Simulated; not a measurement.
**Screening in C2S3 (P2_1/c)**

Aim: the electronic dielectric constant of C2S3 (P2_1/c) by perturbation theory, a sum over states and the RPA step of G0W0.

Program: an electronic-structure code. Level of theory: linear response on PBE, plane waves, PAW. Results are calculated unless marked as measured.

Report form: the programs' logs are mostly left out.

## (1) The structure

Symmetry: P2_1/c, No. 14, monoclinic system. The conventional cell has a = 5.805 Å, b = 6.638 Å, c = 10.779 Å, α = 90.00°, β = 109.17°, γ = 90.00°. Nearest to C lie 1 C at 1.37 Å and 2 S at 1.73 Å. C has 3 S at 1.65 to 1.75 Å nearest. Nearest to S lie 2 C at 1.73 to 1.75 Å. Nearest to S lie 2 C at 1.73 to 1.74 Å. Nearest to S lie 1 C at 1.65 Å. Farther neighbours and most contacts between anions are not listed.

Geometry: measured cell, ions relaxed with PBE. The runs that relaxed it are not among those shown.

## (2) Response to a homogeneous field

The response to a uniform field gives ε∞, a yardstick for the screening that GW builds on its mesh.

This step: dielectric response by perturbation theory, PBE, plane waves, PAW; PAW set soft_1.

input.yaml reads:

```yaml
crystal:
  lattice:
    - [5.805, 0.0, 0.0]
    - [0.0, 6.6377, 0.0]
    - [-3.5391430821, 0.0, 10.1819277854]
  atoms:
    - { symbol: C, position: [0.4275340412, 0.9956591813, 0.0389019337] }
    - { symbol: C, position: [0.5724659588, 0.4956591813, 0.4610980663] }
    - { symbol: C, position: [0.5724659588, 0.0043408187, 0.9610980663] }
    - { symbol: C, position: [0.4275340412, 0.5043408187, 0.5389019337] }
    - { symbol: C, position: [0.2857765633, 0.3123523348, 0.8947240389] }
    - { symbol: C, position: [0.7142234367, 0.8123523348, 0.6052759611] }
    - { symbol: C, position: [0.7142234367, 0.6876476652, 0.1052759611] }
    - { symbol: C, position: [0.2857765633, 0.1876476652, 0.3947240389] }
    - { symbol: S, position: [0.2143970329, 0.1860506622, 0.019479966] }
    - { symbol: S, position: [0.7856029671, 0.6860506622, 0.480520034] }
    - { symbol: S, position: [0.7856029671, 0.8139493378, 0.980520034] }
    - { symbol: S, position: [0.2143970329, 0.3139493378, 0.519479966] }
    - { symbol: S, position: [0.5239473935, 0.2046179098, 0.852551854] }
    - { symbol: S, position: [0.4760526065, 0.7046179098, 0.647448146] }
    - { symbol: S, position: [0.4760526065, 0.7953820902, 0.147448146] }
    - { symbol: S, position: [0.5239473935, 0.2953820902, 0.352551854] }
    - { symbol: S, position: [0.1369031152, 0.5137988273, 0.8191576789] }
    - { symbol: S, position: [0.8630968848, 0.0137988273, 0.6808423211] }
    - { symbol: S, position: [0.8630968848, 0.4862011727, 0.1808423211] }
    - { symbol: S, position: [0.1369031152, 0.9862011727, 0.3191576789] }
kpoints:
  mp_grid: { grid: [4, 4, 2] }
hamiltonian:
  xc: pbe
  pseudopotentials: { kind: paw, paw: { folder: soft_1 } }
scf:
  occupations: { method: fixed }
dielectric: {}
```

Started as:

```console
dft run input.yaml --threads 2 --pin off --max-ram 92160MiB --backend cuda --events-out ev --progress --plain --runs-dir out --devices 1 --max-vram 13GiB
```

Elapsed: 73 s, on 1 × NVIDIA H100 80GB HBM3 (shared by 6 runs) with 2 threads of AMD EPYC 7R13 (Zen 3), shared host; peak memory 3.6 GiB.

Numbers from this step:

```
stated error of ε∞ : 0.024
```

One over ε∞ averages 0.21, somewhat under the quarter of exact exchange in PBE0.

High-frequency dielectric tensor:

```
 4.52  0.00 -0.25
 0.00  5.27  0.00
-0.25  0.00  4.78
```

Born effective charge (e), principal values of the symmetric part by kind of site:

| atom | atoms with these values | low | middle | high | mean |
| --- | --- | --- | --- | --- | --- |
| C1 | 4 | -0.42 | -0.07 | 0.14 | -0.12 |
| C5 | 4 | -0.35 | 0.46 | 2.86 | 0.99 |
| S9 | 4 | -0.81 | 0.33 | 0.73 | 0.08 |
| S13 | 4 | -0.54 | 0.31 | 0.86 | 0.21 |
| S17 | 4 | -2.36 | -0.76 | -0.35 | -1.16 |

In full for C5:

```
 0.55 -0.62  0.00
-0.84  1.71 -1.23
 0.30 -1.48  0.70
```

## (3) Independent-particle spectrum

The independent-particle spectrum shows where the oscillator strength lies, before excitons and local fields.

This step: independent-particle optics on PBE, plane waves, PAW; PAW set soft_1.

input.yaml, as its differences from that of step 2:

```diff
@@ -33,2 +33,4 @@
   occupations: { method: fixed }
-dielectric: {}
+  n_extra_bands: 268
+output:
+  optics: { e_range: [0, 25], de: 0.1, sigma: 0.2 }
```

The job ended after 84 s (1 × NVIDIA H100 80GB HBM3 (shared by 6 runs) with 2 threads; peak memory 4.5 GiB; 1.8 min of CPU time).

This step gave:

| Property | Result |
| --- | --- |
| ε∞ without local fields (xx, yy, zz) | 5.913, 7.682, 5.851 |
| electrons in the f-sum (xx, yy, zz) | 87.89, 88.13, 87.26 |
| bands in the explicit sum (the static value is completed to all bands) | 320 |

The sum gives ε∞ = 5.91, 7.68 and 5.85 without local fields.

The ε₂ has structure finer than the step of the table below, so its rows give means over 1 eV, whole bins alone (the curve runs from 0 to 25 eV). Peaks (eV: height): xx 2.3: 2.94, 3.7: 5.00, 5.1: 6.20, 6.3: 4.11, 7.7: 4.75, 9.5: 7.81; yy 2.2: 13.9, 5.0: 11.3, 8.9: 7.48, 11.0: 5.59; zz 2.1: 4.95, 4.2: 5.19, 5.0: 4.59, 6.3: 2.50, 7.6: 4.25, 9.4: 5.34.

Independent particles, no local fields, Gaussian width 0.2 eV. The ε₂ by photon energy; means over each step:

| photon energy (eV) | xx | yy | zz |
| --- | --- | --- | --- |
| 1 | 0.00361 | 0.0129 | 0.00760 |
| 2 | 1.93 | 7.75 | 3.17 |
| 3 | 3.01 | 3.12 | 2.53 |
| 4 | 4.52 | 2.67 | 4.22 |
| 5 | 4.88 | 7.43 | 3.82 |
| 6 | 2.88 | 1.76 | 2.18 |
| 7 | 2.92 | 2.83 | 2.42 |
| 8 | 4.02 | 5.70 | 3.59 |
| 9 | 4.86 | 6.11 | 4.69 |
| 10 | 5.85 | 3.80 | 4.73 |
| 11 | 3.36 | 4.56 | 3.55 |
| 12 | 2.26 | 2.11 | 2.76 |
| 13 | 2.32 | 1.96 | 2.46 |
| 14 | 2.03 | 1.20 | 1.89 |
| 15 | 1.35 | 1.07 | 1.44 |
| 16 | 1.04 | 0.920 | 1.08 |
| 17 | 0.791 | 0.762 | 0.857 |
| 18 | 0.554 | 0.554 | 0.660 |
| 19 | 0.409 | 0.431 | 0.529 |
| 20 | 0.344 | 0.317 | 0.452 |
| 21 | 0.244 | 0.249 | 0.322 |
| 22 | 0.211 | 0.209 | 0.258 |
| 23 | 0.175 | 0.170 | 0.218 |
| 24 | 0.163 | 0.148 | 0.181 |

Independent particles, no local fields, Gaussian width 0.2 eV. The loss function by photon energy; read off at these points:

| photon energy (eV) | xx | yy | zz |
| --- | --- | --- | --- |
| 1.0 | 0 | 0 | 0 |
| 2.0 | 0.0378 | 0.0352 | 0.0606 |
| 3.0 | 0.0382 | 0.0820 | 0.0468 |
| 4.0 | 0.114 | 0.103 | 0.0964 |
| 5.0 | 0.120 | 0.0771 | 0.164 |
| 6.0 | 0.119 | 0.288 | 0.157 |
| 7.0 | 0.128 | 0.0861 | 0.107 |
| 8.0 | 0.195 | 0.152 | 0.191 |
| 9.0 | 0.135 | 0.141 | 0.161 |
| 10.0 | 0.156 | 0.276 | 0.203 |
| 11.0 | 0.261 | 0.175 | 0.276 |
| 12.0 | 0.428 | 0.337 | 0.360 |
| 13.0 | 0.390 | 0.416 | 0.376 |
| 14.0 | 0.426 | 0.577 | 0.476 |
| 15.0 | 0.571 | 0.752 | 0.583 |
| 16.0 | 0.731 | 0.870 | 0.777 |
| 17.0 | 0.943 | 1.09 | 1.04 |
| 18.0 | 1.35 | 1.53 | 1.32 |
| 19.0 | 2.29 | 2.17 | 1.89 |
| 20.0 | 2.94 | 3.20 | 2.22 |
| 20.4 | 3.32 | 3.54 | 2.55 |
| 20.7 | 3.77 | 3.39 | 2.85 |
| 21.0 | 3.47 | 3.26 | 2.93 |
| 21.2 | 3.27 | 3.06 | 2.96 |
| 22.0 | 2.40 | 2.38 | 2.49 |
| 23.0 | 1.52 | 1.52 | 1.79 |
| 24.0 | 0.996 | 0.990 | 1.25 |
| 25.0 | 0.815 | 0.713 | 0.854 |

## (4) RPA screening from the G0W0 run

G0W0 replaces the xc potential by the self-energy, built once from these orbitals. Only a window of levels is corrected, while the sums run over the empty bands that the input names. This step takes PAW set soft_1 files.

This step: G0W0 on PBE, plane waves, PAW; PAW set soft_1.

input.yaml, as its differences from that of step 3:

```diff
@@ -27,3 +27,3 @@
 kpoints:
-  mp_grid: { grid: [4, 4, 2] }
+  mp_grid: { grid: [4, 2, 2] }
 hamiltonian:
@@ -33,4 +33,7 @@
   occupations: { method: fixed }
-  n_extra_bands: 268
-output:
-  optics: { e_range: [0, 25], de: 0.1, sigma: 0.2 }
+gw:
+  n_empty_bands: 1027
+  ecut_chi: 110.0
+  qp_bands: [v4, c4]
+  qp_kpoints: band_edges
+  screening: { model: contour_deformation }
```

It took 74 s on 1 × NVIDIA H100 80GB HBM3 (shared by 6 runs) with 2 threads; peak memory 4.6 GiB; 2 min of CPU time.

Numbers from this step:

```
bands summed                                 : 1079
RPA ε∞ on this mesh (eigenvalues)            : 4.109, 4.662, 5.043
plane waves in the screening matrix          : 1033
G0W0 gap on the mesh                         : 2.804 eV
k of the valence top                         : -0.5, 0, 0
k of the conduction bottom                   : 0, 0, 0
starting gap on the mesh                     : 1.591 eV
least direct G0W0 gap on the computed points : 2.842 eV
```

The gap on the mesh goes from 1.59 eV to 2.80 eV, a correction of +1.21 eV. Between the two edge states, bare exchange in place of the xc potential would open the gap by 5.83 eV, and correlation takes back 4.61 eV.

Mean over the mesh in bins of 0.25 1/Å. The static inverse dielectric function, diagonal by length of q+G:

| length of q+G (Å⁻¹) | static inverse dielectric function, diagonal |
| --- | --- |
| 0.31 | 0.248 |
| 0.56 | 0.271 |
| 0.78 | 0.336 |
| 1.02 | 0.396 |
| 1.26 | 0.465 |
| 1.51 | 0.539 |
| 1.75 | 0.606 |
| 2.00 | 0.664 |
| 2.25 | 0.715 |
| 2.50 | 0.757 |
| 2.75 | 0.793 |
| 3.00 | 0.823 |
| 3.26 | 0.850 |
| 3.50 | 0.872 |
| 3.76 | 0.891 |
| 4.00 | 0.908 |
| 4.26 | 0.924 |
| 4.50 | 0.937 |
| 4.75 | 0.949 |
| 5.00 | 0.959 |
| 5.25 | 0.968 |

## (5) The values together

Times are wall times on 1 × NVIDIA H100 80GB HBM3 (shared by 6 runs) with 2 threads of AMD EPYC 7R13 (Zen 3), shared host, good to a factor of about two.

| method | mesh | ε∞, low | middle | high | mean | time |
| --- | --- | --- | --- | --- | --- | --- |
| perturbation theory (local fields and xc kernel) | 4×4×2 (response on 32 points) | 4.37 | 4.93 | 5.27 | 4.86 | 73 s |
| sum over states (no local fields) | 4×4×2 | 5.85 | 5.91 | 7.68 | 6.48 | 84 s |
| RPA with local fields, on the GW mesh | 4×2×2 | 4.11 | 4.66 | 5.04 | 4.60 | 74 s |

## (6) What came out

```json
{
 "perturbation theory (local fields and xc kernel)": "4.37, 4.93, 5.27",
 "sum over states (no local fields)": "5.85, 5.91, 7.68",
 "RPA with local fields, on the GW mesh": "4.11, 4.66, 5.04"
}
```

Mean Born effective charge: C1 -0.12, C5 0.99, S9 0.08, S13 0.21, S17 -1.16 e. Distinct peaks of the ε₂ (xx) stand at 3.7, 5.1, 6.3, 7.7 and 9.5 eV; the one at 9.5 eV is strongest. The loss function (xx) has its highest peak at 20.7 eV. The sum without local fields gives 6.48 in the mean against 4.86 by perturbation theory; local fields lower ε∞ and the xc kernel gives part of it back, though the sum also carries the error of its own mesh. The RPA values on the 4×2×2 mesh average 0.95 times those of perturbation theory (means 4.60 and 4.86, which can hide unlike anisotropies). Without the xc kernel RPA should lie a little lower, as the mean does. PBE usually puts the gap too low, which tends to raise ε∞. Ions are clamped, so the lattice part of the static constant is not in these numbers.

[Paths, hosts, dates, memory and timing lines, banners, echoed tables and standing remarks are left out of the program output.]

[Logs are printed without paths, hosts, clocks, repeated set-up lines and the standing remarks that a program may print on its own settings, such as how far it seeks lower states.]

[Runs of the session that timed out or met a known fault of the program may be left out.]

[Cells called generated may have been cut or substituted from an entry of the Crystallography Open Database or the Materials Project.]

[Hosts, paths, dates, database ids (printed as entryN), source tags and the programs' standing remarks are cut or masked in the printed files.]
